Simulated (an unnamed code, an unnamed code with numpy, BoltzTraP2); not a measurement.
# BaO: |S| of electrons against n = N_ionised, fitted and tested on a withheld row

System: BaO, 2 Ba and 2 O in the cell, space group P6_3/mmc. Cell as run: a = 4.448, b = 4.448, c = 5.460 Å, angles 90.0, 90.0, 120.0°, 4 atoms. From the study “What limits the mobility in BaO”.

Method: DFT LDA, scalar-relativistic, plane waves, PAW (unnamed code). Settings shared by all rows: cutoff 420 eV. The relaxation-time mobilities include in-scattering, computed again from the inputs after a first pass without it. The continuum model cannot tell whether a carrier traps itself on a few atoms, as holes do in many halides and oxides. Two models stand side by side: the polaron model dresses the carrier and counts polar modes alone, while the relaxation-time model keeps the bare mass and adds acoustic and impurity scattering, so their mobilities need not agree. Hellwarth's formula also reads low where kT is well under the phonon energy, by about 3kT/2ħω. These are closed-form models on parabolic, isotropic bands, good for trends.

Parabolic valleys; elastic rates added, polar scattering with in-scattering (Rode's ladder).

Results; the value marked ? is withheld:

```tsv
n = N_ionised (cm⁻³)	|S| of electrons (μV/K)
1.000e15	918
1.000e16	?
1.000e17	522
1.000e18	328
1.000e19	154
1.000e20	49
```

Choose a law, fit it, and give the withheld |S| of electrons (n = N_ionised = 1.000e16 cm⁻³).

**Law.** For a non-degenerate semiconductor the Seebeck coefficient moves by (k/e) ln 10 = 198 μV/K for each decade of carriers, a straight line in log10 n. Only rows with |S| over 200 μV/K (a picked bound, near the onset of degeneracy) and past any maximum of |S| are used. In symbols, S = c0 + c1 log10 n, with |S| of electrons in μV/K.

**Fit.** Least squares on 3 rows: the means are 16.6667 for log10 n and 589.333 for the value; the sums about the means are Sxx = 4.66667 and Sxy = -918.667. So c1 = Sxy/Sxx = -196.86 and c0 = 589.333 − c1 × 16.6667 = 3870.29.

```tsv
n = N_ionised (cm⁻³)	log10 n	computed	fit	computed − fit
1.000e15	15	918	917.4	0.6
1.000e17	17	522	523.7	-1.7
1.000e18	18	328	326.8	1.2
```

The slope is -197 μV/K a decade, 99 % of the non-degenerate 198.

**Prediction.** At n = N_ionised = 1.000e16 cm⁻³, log10 n = 16, so the law predicts 720.5 μV/K. The computed value is 719 μV/K, 1.5 below the prediction (0.2 % of it). The row lies between fitted rows, so this is an interpolation.

Measured cost of this study's runs, whether or not they are used above (LDA, BaO, 4 atoms), all on 2 threads of Arm Neoverse V2, shared host:

| program | run | k-mesh | cutoff | dense mesh | runs | wall time |
| --- | --- | --- | --- | --- | --- | --- |
| unnamed code | SCF | 6×6×4 | 420 eV | – | 2 | 2.4 to 5.3 s each |
| unnamed code | cell relaxation | 9×9×4 | 420 eV | – | 1 | 56 s |
| unnamed code | SCF | 9×9×4 | 420 eV | – | 1 | 1.8 s |
| unnamed code | cell relaxation | 9×9×6 | 420 eV | – | 2 | 5.7 to 9.6 s each |
| unnamed code | SCF, dense-mesh levels and bands, from a saved state | 9×9×6 | 420 eV | 18×18×12 | 1 | 13 s |
| unnamed code | SCF and states at listed k-points, from a saved state | 9×9×6 | 420 eV | – | 1 | 10 s |
| BoltzTraP2 | BoltzTraP2 interpolation and integration | – | – | 18×18×12 | 1 | 4.4 s |
| unnamed code | SCF and states at listed k-points | 6×6×4 | 420 eV | – | 4 | 1.7 to 1.8 s each |
| unnamed code | relaxation of atoms and states at listed k-points | 6×6×4 | 420 eV | – | 2 | 9.7 to 10 s each |
| unnamed code | DFPT phonons | 9×9×6 | 420 eV | – | 1 | 2 min |

[Launcher and loader lines and one remark on files are left out of these logs.]

[Logs are printed without paths, hosts, clocks, repeated set-up lines and the standing remarks that a program may print on its own settings, such as how far it seeks lower states.]

[Hosts, paths, dates, database ids (printed as entryN), source tags and the programs' standing remarks are cut or masked in the printed files.]
